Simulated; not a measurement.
# V_O in ZnO (P6_3mc), charge +2

How does the lattice of ZnO (P6_3mc) respond to V_O at charge +2, and which states lie at the filling edge? The model is a cell of 72 host atoms with 1 O taken out.

Main program and level: unnamed code; plane-wave PAW DFT, r2SCAN; relaxation and single points of a defect supercell at fixed charge in a uniform background.

## (1) Starting point

The cell holds 71 atoms: 36 Zn and 35 O. Cell: a = 9.850 Å, b = 9.850 Å, c = 10.581 Å, α = 90.0°, β = 90.0°, γ = 120.0°. It derives from ZnO (space group P6_3mc). Nearest the centre at fractional (0.556, 0.444, 0.440): Zn30 at 2.00 Å, Zn61 at 2.00 Å, Zn37 at 2.00 Å, Zn33 at 2.01 Å, O28 at 3.25 Å, O59 at 3.25 Å, O35 at 3.25 Å, O32 at 3.25 Å. The cell carries charge +2.

As a file:

```xyz
71
Lattice="9.8503 0.0000 0.0000 -4.9251 8.5306 0.0000 0.0000 0.0000 10.5808" Properties=species:S:1:pos:R:3 pbc="T T T"
Zn    1.6417    0.9478    2.6474
Zn    0.0000    1.8957    0.0022
O     1.6417    0.9478    4.6550
O     0.0000    1.8957    2.0098
Zn    1.6417    0.9478    7.9378
Zn    0.0000    1.8957    5.2926
O     1.6417    0.9478    9.9454
O     0.0000    1.8957    7.3002
Zn    0.0000    3.7914    2.6474
Zn   -1.6417    4.7392    0.0022
O     0.0000    3.7914    4.6550
O    -1.6417    4.7392    2.0098
Zn    0.0000    3.7914    7.9378
Zn   -1.6417    4.7392    5.2926
O     0.0000    3.7914    9.9454
O    -1.6417    4.7392    7.3002
Zn   -1.6417    6.6349    2.6474
Zn   -3.2834    7.5827    0.0022
O    -1.6417    6.6349    4.6550
O    -3.2834    7.5827    2.0098
Zn   -1.6417    6.6349    7.9378
Zn   -3.2834    7.5827    5.2926
O    -1.6417    6.6349    9.9454
O    -3.2834    7.5827    7.3002
Zn    4.9251    0.9478    2.6474
Zn    3.2834    1.8957    0.0022
O     4.9251    0.9478    4.6550
O     3.2834    1.8957    2.0098
Zn    4.9251    0.9478    7.9378
Zn    3.2834    1.8957    5.2926
O     4.9251    0.9478    9.9454
O     3.2834    1.8957    7.3002
Zn    3.2834    3.7914    2.6474
Zn    1.6417    4.7392    0.0022
O     1.6417    4.7392    2.0098
Zn    3.2834    3.7914    7.9378
Zn    1.6417    4.7392    5.2926
O     3.2834    3.7914    9.9454
O     1.6417    4.7392    7.3002
Zn    1.6417    6.6349    2.6474
Zn    0.0000    7.5827    0.0022
O     1.6417    6.6349    4.6550
O     0.0000    7.5827    2.0098
Zn    1.6417    6.6349    7.9378
Zn    0.0000    7.5827    5.2926
O     1.6417    6.6349    9.9454
O     0.0000    7.5827    7.3002
Zn    8.2085    0.9478    2.6474
Zn    6.5668    1.8957    0.0022
O     8.2085    0.9478    4.6550
O     6.5668    1.8957    2.0098
Zn    8.2085    0.9478    7.9378
Zn    6.5668    1.8957    5.2926
O     8.2085    0.9478    9.9454
O     6.5668    1.8957    7.3002
Zn    6.5668    3.7914    2.6474
Zn    4.9251    4.7392    0.0022
O     6.5668    3.7914    4.6550
O     4.9251    4.7392    2.0098
Zn    6.5668    3.7914    7.9378
Zn    4.9251    4.7392    5.2926
O     6.5668    3.7914    9.9454
O     4.9251    4.7392    7.3002
Zn    4.9251    6.6349    2.6474
Zn    3.2834    7.5827    0.0022
O     4.9251    6.6349    4.6550
O     3.2834    7.5827    2.0098
Zn    4.9251    6.6349    7.9378
Zn    3.2834    7.5827    5.2926
O     4.9251    6.6349    9.9454
O     3.2834    7.5827    7.3002
```

Screening for the image-charge correction: ε∞ = (5.30, 5.30, 5.34), ε0 = (10.07, 10.07, 10.93), from a response run on this crystal (DFPT, PBEsol) at that run's own cell.

The relaxed host is scaled by +1.5 % along all axes; the dielectric constants are those of the unstrained host.

The cell's shortest repeat is 9.9 Å.

## (2) Relaxing the atoms, r2SCAN

Random displacements of about 0.05 Å break the site symmetry at the start, so that the relaxation can reach a distorted minimum if there is one. Forces are taken at one point at (¼, ¼, ¼). The cell holds 2 electrons fewer than the neutral one, with a uniform background that keeps it neutral on the whole.

File qp2.relax/input.yaml:

```yaml
crystal:
  lattice:
    - [3.28341893, 0.0, 0.0]
    - [-1.64170946, 2.8435242, 0.0]
    - [0.0, 0.0, 5.29039163]
  atoms:
    - { symbol: Zn, position: [0.66666667, 0.33333333, 0.50041752] }
    - { symbol: Zn, position: [0.33333333, 0.66666667, 0.00041752] }
    - { symbol: O, position: [0.66666667, 0.33333333, 0.87989248] }
    - { symbol: O, position: [0.33333333, 0.66666667, 0.37989248] }
  supercell: [3, 3, 2]
  defects: [{ vacancy: 34 }]
total_charge: 2
basis:
  ecutwfc: 500
  xc_grid: 2
hamiltonian:
  xc: r2scan
  pseudopotentials: { kind: paw, paw: { folder: soft_1 } }
kpoints:
  mp_grid: { grid: [1, 1, 1], shift: [0.25, 0.25, 0.25] }
scf:
  occupations: { method: fixed }
  max_iter: 80
output:
  forces: true
  charged_corrections: { epsilon: [5.3, 5.3, 5.34], static_epsilon: [10.07, 10.07, 10.93] }
relax:
  f_tol: 0.02
  max_steps: 80
  random_displacement: { amplitude: 0.05, seed: 8437 }
checkpoint:
  write: "../qp2.relax.run"
  compress: false
  write_wavefunctions: true
  write_every: 100000
```

Run with:

```sh
$ dft run input.yaml --threads 4 --pin off --max-ram 15073MiB --backend cpu --events-out ev --progress --plain --runs-dir out
```

Numbers of over 12 decimals in the logs are rounded to 6 here.

Log:

```text
[... repeated set-up lines and file paths are left out, and long positions are rounded to six places ...]
Engine: dft, aarch64-unknown-linux-gnu
Pseudopotentials: kind: paw
Pseudopotential: Zn, paw, valence charge 12, recommended cutoff 500 eV (meta_gga), soft_1/Zn.paw
Pseudopotential: O, paw, valence charge 6, recommended cutoff 500 eV (meta_gga), soft_1/O.paw
Functional definition: r2SCAN
  parameter k0 = 0.174
  parameter k1 = 0.065
  parameter a1 = 4.9479
  exchange = r2scan_x(k0 = k0, k1 = k1, a1 = a1)
  correlation = r2scan_c
Crystal: 71 atoms, lattice volume = 889.086 Å³
Basis set: ecut = 500 eV, 22617 PW (Γ), exchange–correlation on 144×144×160 points (8 copies of the dense FFT grid, shifted against one another)
Bands: 391, of which v1, the nominal top of the filled ones, is band 320 counted from 1 (319 counted from 0)
Symmetry: 1 space group operations
k-points: 1
Non-local potential: Zn, projectors of the file, l = 0: 2, l = 1: 2, l = 2: 3, l = 3: 1
Non-local potential: O, projectors of the file, l = 0: 2, l = 1: 2, l = 2: 1
PAW form: soft (Blöchl's): semilocal exchange-correlation on the pseudo side does not see the compensation charge
PAW frozen core: Zn, regenerated for the run's functional (the file was generated under x = pbe(κ = 0.804, μ = 0.219515), c = pbe(β = 0.066725))
PAW frozen core: O, regenerated for the run's functional (the file was generated under x = pbe(κ = 0.804, μ = 0.219515), c = pbe(β = 0.066725))
PAW one-centre angular grid: Zn, 590 points (default); XC on 160 Gauss nodes
PAW one-centre angular grid: O, 302 points (default); XC on 160 Gauss nodes
Initial density: superposition of atomic densities (chi_scale 0.1, normalization cell, long waves kept (reshape's long-wave potential 0.44 eV rms))
Initial wavefunctions: pseudopotential atomic-orbital guess
Functional: x = r2scan, c = r2scan; τ floored in thin density (d = 2e-4 eV/Å³)
SCF iter   1: F=—  HF=-139683.595563 eV  |F-HF|=—  |Δ(HF+E_count)|=         —  Δρ=1.34e-1  dr2=8.38e1  dr2_τ=1.20e0  ethr=3.10e-3  ⟨swp⟩=5.0  Hψ=1424  notcnv=0  defer=68
preconditioner: auto → Resta (q_TF=auto, 2.583 Å⁻¹)  ε∞=5.7  [insulator: Δε(μ)=0.902 eV  Ē_g=14.529 eV  n_scr=242 (ndim 8)  ℏωp=31.5 eV  f_vac=0.001  ε∞_Penn≈5.7]
SCF iter   2: F=—  HF=-139660.219825 eV  |F-HF|=—  |Δ(HF+E_count)|=    2.34e1  Δρ=3.04e-2  dr2=7.12e0  dr2_τ=3.51e-1  ethr=3.10e-3  ⟨swp⟩=3.0  Hψ=718  notcnv=0  defer=69
SCF iter   3: F=—  HF=-139658.893709 eV  |F-HF|=—  |Δ(HF+E_count)|=    1.33e0  Δρ=2.15e-2  dr2=3.39e0  dr2_τ=6.75e-2  ethr=1.11e-3  ⟨swp⟩=2.0  Hψ=714  notcnv=0  defer=69
SCF iter   4: F=—  HF=-139659.000386 eV  |F-HF|=—  |Δ(HF+E_count)|=   1.07e-1  Δρ=9.10e-3  dr2=3.42e-1  dr2_τ=1.38e-2  ethr=5.30e-4  ⟨swp⟩=2.0  Hψ=611  notcnv=0  defer=69
SCF iter   5: F=—  HF=-139659.289978 eV  |F-HF|=—  |Δ(HF+E_count)|=   2.90e-1  Δρ=4.62e-3  dr2=1.88e-1  dr2_τ=1.02e-2  ethr=5.35e-5  ⟨swp⟩=3.0  Hψ=716  notcnv=0  defer=69
SCF iter   6: F=—  HF=-139659.239844 eV  |F-HF|=—  |Δ(HF+E_count)|=   5.01e-2  Δρ=1.89e-3  dr2=2.01e-2  dr2_τ=1.27e-4  ethr=2.93e-5  ⟨swp⟩=2.0  Hψ=643  notcnv=0  defer=69
SCF iter   7: F=—  HF=-139659.242336 eV  |F-HF|=—  |Δ(HF+E_count)|=   2.49e-3  Δρ=7.27e-4  dr2=2.95e-3  dr2_τ=1.72e-4  ethr=3.14e-6  ⟨swp⟩=3.0  Hψ=647  notcnv=0  defer=69
SCF iter   8: F=—  HF=-139659.242534 eV  |F-HF|=—  |Δ(HF+E_count)|=   1.97e-4  Δρ=3.84e-4  dr2=7.70e-4  dr2_τ=1.09e-5  ethr=4.61e-7  ⟨swp⟩=2.0  Hψ=678  notcnv=0  defer=69
SCF iter   9: F=—  HF=-139659.242440 eV  |F-HF|=—  |Δ(HF+E_count)|=   9.32e-5  Δρ=6.57e-5  dr2=3.55e-5  dr2_τ=1.80e-6  ethr=1.20e-7  ⟨swp⟩=2.0  Hψ=602  notcnv=0  defer=69
SCF iter  10: F=—  HF=-139659.242448 eV  |F-HF|=—  |Δ(HF+E_count)|=   7.70e-6  Δρ=5.61e-5  dr2=1.95e-5  dr2_τ=1.70e-6  ethr=1.56e-9  ⟨swp⟩=4.0  Hψ=1320  notcnv=0
SCF iter  11: F=-139659.242441 eV  HF=-139659.242444 eV  |F-HF|=2.99e-6  |Δ(HF+E_count)|=   4.11e-6  Δρ=2.84e-5  dr2=3.59e-6  dr2_τ=2.20e-7  ethr=1.56e-9  ⟨swp⟩=2.0  Hψ=1356  notcnv=0
SCF 1 converged in 11 iterations: F = -139659.242441 eV  dr2 = 3.59e-6
  greatest PAW one-centre occupation: 0.988 electrons in one spin orbital (limit 2), on the Zn atom at site 36 (counted from 0), in its partial waves of l = 2
relax step   1: F+E_penalty+E_count = -139659.24244099 eV  Δ(F+E_penalty+E_count) = +0.000e0 eV  max|allowed force component| = 1.741e0 eV/Å  Δτ_max = 0.0000 Å  (11 SCF iters, dr2 threshold 1.00e-5 eV, accepted)
[... the SCF cycles and remarks between the steps are left out from here to the last step ...]
relax step   2: F+E_penalty+E_count = -139660.91163574 eV  Δ(F+E_penalty+E_count) = -1.669e0 eV  max|allowed force component| = 1.215e0 eV/Å  Δτ_max = 0.1931 Å  (7 SCF iters, dr2 threshold 1.00e-4 eV, accepted)
relax step   3: F+E_penalty+E_count = -139662.03580955 eV  Δ(F+E_penalty+E_count) = -1.124e0 eV  max|allowed force component| = 3.904e-1 eV/Å  Δτ_max = 0.1949 Å  (7 SCF iters, dr2 threshold 9.22e-5 eV, accepted)
relax step   4: F+E_penalty+E_count = -139662.16187539 eV  Δ(F+E_penalty+E_count) = -1.261e-1 eV  max|allowed force component| = 1.236e-1 eV/Å  Δτ_max = 0.2000 Å  (8 SCF iters, dr2 threshold 1.57e-5 eV, accepted)
relax step   5: F+E_penalty+E_count = -139662.16312597 eV  Δ(F+E_penalty+E_count) = -1.251e-3 eV  max|allowed force component| = 1.149e-1 eV/Å  Δτ_max = 0.0465 Å  (8 SCF iters, dr2 threshold 1.53e-6 eV, accepted)
relax step   6: F+E_penalty+E_count = -139662.17153747 eV  Δ(F+E_penalty+E_count) = -8.412e-3 eV  max|allowed force component| = 8.382e-3 eV/Å  Δτ_max = 0.0156 Å  (7 SCF iters, dr2 threshold 1.32e-6 eV, accepted)
iter 1 solved again at ethr=4.98e-11 eV; its pass at ethr=3.10e-3 eV (dr2=3.19e-7 eV) is discarded
SCF iter   1: F=—  HF=-139662.171538 eV  |F-HF|=—  |Δ(HF+E_count)|=         —  Δρ=5.46e-6  dr2=3.18e-7  dr2_τ=1.12e-8  ethr=4.98e-11  ⟨swp⟩=1.0  Hψ=991  notcnv=0  defer=67
SCF iter   2: F=—  HF=-139662.171538 eV  |F-HF|=—  |Δ(HF+E_count)|=   4.40e-8  Δρ=3.10e-6  dr2=1.49e-7  dr2_τ=2.53e-9  ethr=4.97e-11  ⟨swp⟩=2.0  Hψ=599  notcnv=0  defer=67
SCF iter   3: F=-139662.171538 eV  HF=-139662.171538 eV  |F-HF|=3.53e-8  |Δ(HF+E_count)|=   2.83e-8  Δρ=2.31e-6  dr2=5.79e-8  dr2_τ=3.77e-9  ethr=1.56e-11  ⟨swp⟩=4.0  Hψ=1052  notcnv=0
SCF 7 converged in 3 iterations: F = -139662.171538 eV  dr2 = 5.79e-8
relax step   7: F+E_penalty+E_count = -139662.17153754 eV  Δ(F+E_penalty+E_count) = -6.548e-8 eV  max|allowed force component| = 8.375e-3 eV/Å  Δτ_max = 0.0000 Å  (3 SCF iters, accepted)
NSCF: frozen V_eff on 1 k-points
the band table was solved once a step of the walk had ended and its energy, with any forces and stress, was formed, with the checks that follow a solve (1517 applications of the Hamiltonian). They found nothing against the state; [...]
iter 1 solved again at ethr=9.07e-12 eV; its pass at ethr=3.10e-3 eV (dr2=5.80e-8 eV) is discarded
SCF iter   1: F=—  HF=-139662.171538 eV  |F-HF|=—  |Δ(HF+E_count)|=         —  Δρ=2.31e-6  dr2=5.79e-8  dr2_τ=3.77e-9  ethr=9.07e-12  ⟨swp⟩=1.0  Hψ=1086  notcnv=0
SCF iter   2: F=-139662.171538 eV  HF=-139662.171538 eV  |F-HF|=5.73e-9  |Δ(HF+E_count)|=   7.33e-9  Δρ=8.79e-7  dr2=2.06e-8  dr2_τ=6.36e-10  ethr=9.04e-12  ⟨swp⟩=3.0  Hψ=1028  notcnv=0
SCF 8 converged in 2 iterations: F = -139662.171538 eV  dr2 = 2.06e-8
NSCF: frozen V_eff on 1 k-points
the band table was solved once a step of the walk had ended and its energy, with any forces and stress, was formed, with the checks that follow a solve (1110 applications of the Hamiltonian). They found nothing against the state; [...]
SCF converged after 2 iterations
Free energy (F): -139662.171538 eV
Harris-Foulkes:  -139662.171538 eV  (|F-HF|=5.73e-9)
Internal energy: -139662.171538 eV  (E = F + TS)
E sigma→0 (E₀):  -139662.171538 eV
Fermi energy:    6.024564 eV
--- Per-component energies (eV) ---
  E_band       = 461.491879
  E_kinetic    = 11099.972882
  E_local      = -82868.319333  (includes V_loc(G=0)·N_el)
  E_nonlocal   = 31733.276991
  E_hartree    = 31454.297707
  E_xc         = -4941.589326
  E_vxc        = -5339.176502  (∫ρ·V_xc dr)
  E_paw        = -74820.064697  (= ΣΔE_a)
  E_vpaw       = -17388.113995  (= ΣTr[D̂ρ^β])
  E_aug_tail   = 0.011698  (compensation charges beyond the density's cutoff)
  E_vtau       = 315.249684  (kinetic-family band-sum trace: ∫τ·v_τ [+ j·A + Jᵃ·Aᵃ] dr)
  E_ewald      = -51312.065313
  E_core_change = -7.692147  (= ΣΔE_core)
  E_smearing   = -0.000000  (= −TS)
  E_closure    = -0.000000  (closes the sum)
  E_deformation_potential = 26.801414  (in the stress; not in F)
  Σ components = -139662.171538   (vs F -139662.171538, Δ=0.00e0)
--- Forces (eV/Å), atoms counted from 1 ---
  atom   1  Zn     0.00032045    -0.00077792    -0.00615057
  atom   2  Zn    -0.00208940    -0.00136275     0.00371399
  [... 25 atoms left out ...]
  atom  28  O     -0.00076397     0.00220106    -0.00040114
  [... 1 atom left out ...]
  atom  30  Zn     0.00053636     0.00309960    -0.00427081
  [... 1 atom left out ...]
  atom  32  O     -0.00064747     0.00100099     0.00081784
  atom  33  Zn    -0.00027212    -0.00065887     0.00111186
  [... 1 atom left out ...]
  atom  35  O      0.00223730    -0.00129193    -0.00141920
  [... 1 atom left out ...]
  atom  37  Zn     0.00113517    -0.00135406    -0.00463777
  [... 1 atom left out ...]
  atom  39  O      0.00160378    -0.00096115     0.00133439
  [... 19 atoms left out ...]
  atom  59  O     -0.00143306     0.00007428    -0.00095750
  [... 1 atom left out ...]
  atom  61  Zn    -0.00227737    -0.00172617    -0.00435565
  [... 1 atom left out ...]
  atom  63  O     -0.00065705     0.00044519     0.00061899
  [... 8 atoms left out ...]
  max |Σ_I F_I| component: 1.12e-2 eV/Å
--- Charged-cell corrections in eV (Makov–Payne, q = +2.000 e, ε = [10.070, 10.070, 10.930]) ---
  F (periodic)     = -139662.171538  (uncorrected; the corrections below are reported, never added to it)
  E_corr1          = +0.824872  (monopole, q²α_M/2ε̄L, of the cell on which ε is isotropic)
  F Makov-Payne    = -139661.346666  (F + E_corr1; no measured alignment; for a localised charge, not one spread in a band: unchecked)
  no potential alignment in this run, which stands beside a crystal: run the host's input off dft write-host-input, and read the two finished runs by dft place-levels (neither reads a slab, a wire or a sheet, whose cell leaves a vacuum)
--- Band table (eV) ---
  k-point 0: bands = ["-12.6097", "-12.5246", "-12.5070", "-12.4179", [... 383 left out ...] "16.5607", "16.6573", "16.7709", "16.9139"]
--- Relaxed structure (7 steps of the walk, 7 accepted, 0 SCFs on fresh bases) ---
  F+E_penalty+E_count = -139662.17153754 eV   max|allowed force component| = 8.375e-3 eV/Å
  atoms:
    - { symbol: Zn, position: [0.221708, 0.110452, 0.247255] }
    - { symbol: Zn, position: [0.109781, 0.221415, 0.001314] }
    [... 25 atoms left out ...]
    - { symbol: O, position: [0.443968, 0.219891, 0.187678] }
    [... 1 atom left out ...]
    - { symbol: Zn, position: [0.419257, 0.171100, 0.516966] }
    [... 1 atom left out ...]
    - { symbol: O, position: [0.444676, 0.221311, 0.693333] }
    - { symbol: Zn, position: [0.556212, 0.444096, 0.197149] }
    [... 1 atom left out ...]
    - { symbol: O, position: [0.444137, 0.556206, 0.187745] }
    [... 1 atom left out ...]
    - { symbol: Zn, position: [0.419296, 0.581141, 0.517145] }
    [... 1 atom left out ...]
    - { symbol: O, position: [0.444664, 0.555711, 0.693325] }
    [... 19 atoms left out ...]
    - { symbol: O, position: [0.780416, 0.556302, 0.187740] }
    [... 1 atom left out ...]
    - { symbol: Zn, position: [0.829322, 0.581195, 0.517000] }
    [... 1 atom left out ...]
    - { symbol: O, position: [0.779129, 0.555730, 0.693370] }
    [... 8 atoms left out ...]
```

Elapsed: 3.5 min, on 4 threads of Arm Neoverse V2, shared host; peak memory 2.9 GiB; 14 min of CPU time.

The steps of the relaxation:

```csv
step,energy less that of the first step (eV),largest force component (eV/Å)
1,0.0000,1.7407
2,-1.6692,1.2146
3,-2.7934,0.3904
4,-2.9194,0.1236
5,-2.9207,0.1149
6,-2.9291,0.0084
7,-2.9291,0.0084
```

The atoms that moved most (Å, from the sites as typed, ahead of the random displacement, the mean shift of all atoms taken out):

```csv
atom,dx,dy,dz,length
Zn33,0.002,-0.002,-0.561,0.561
Zn37,-0.380,0.220,0.180,0.474
Zn61,0.375,0.220,0.178,0.470
Zn30,-0.002,-0.435,0.178,0.470
Zn34,-0.053,0.031,-0.066,0.090
Zn26,-0.002,-0.057,-0.068,0.089
Zn57,0.048,0.031,-0.067,0.088
Zn60,0.040,-0.030,0.035,0.062
```

The largest force component ends at 0.0084 eV/Å, within the tolerance of 0.02 eV/Å. The energy fell by 2.93 eV, counted from the randomly displaced start.

The atoms nearest to the centre after the run:

```csv
atom,distance (Å)
Zn37,2.468
Zn30,2.470
Zn61,2.474
Zn33,2.569
O11,3.275
O42,3.277
O35,3.278
O3,3.278
O27,3.282
O66,3.283
O39,3.283
O58,3.284
O28,3.285
O59,3.286
O32,3.288
O63,3.291
```

(Part 1 of 2 ends here.)

[Logs are printed without paths, hosts, clocks, repeated set-up lines and the standing remarks that a program may print on its own settings, such as how far it seeks lower states.]

[Hosts, paths, dates, database ids (printed as entryN), source tags and the programs' standing remarks are cut or masked in the printed files.]

[A defect's name tells the site on which it was built; relaxed atoms can leave that site.]

[For some hosts the program warned that the k-mesh of the response run may be too coarse for force constants and the static dielectric constant; such warnings are not shown here.]
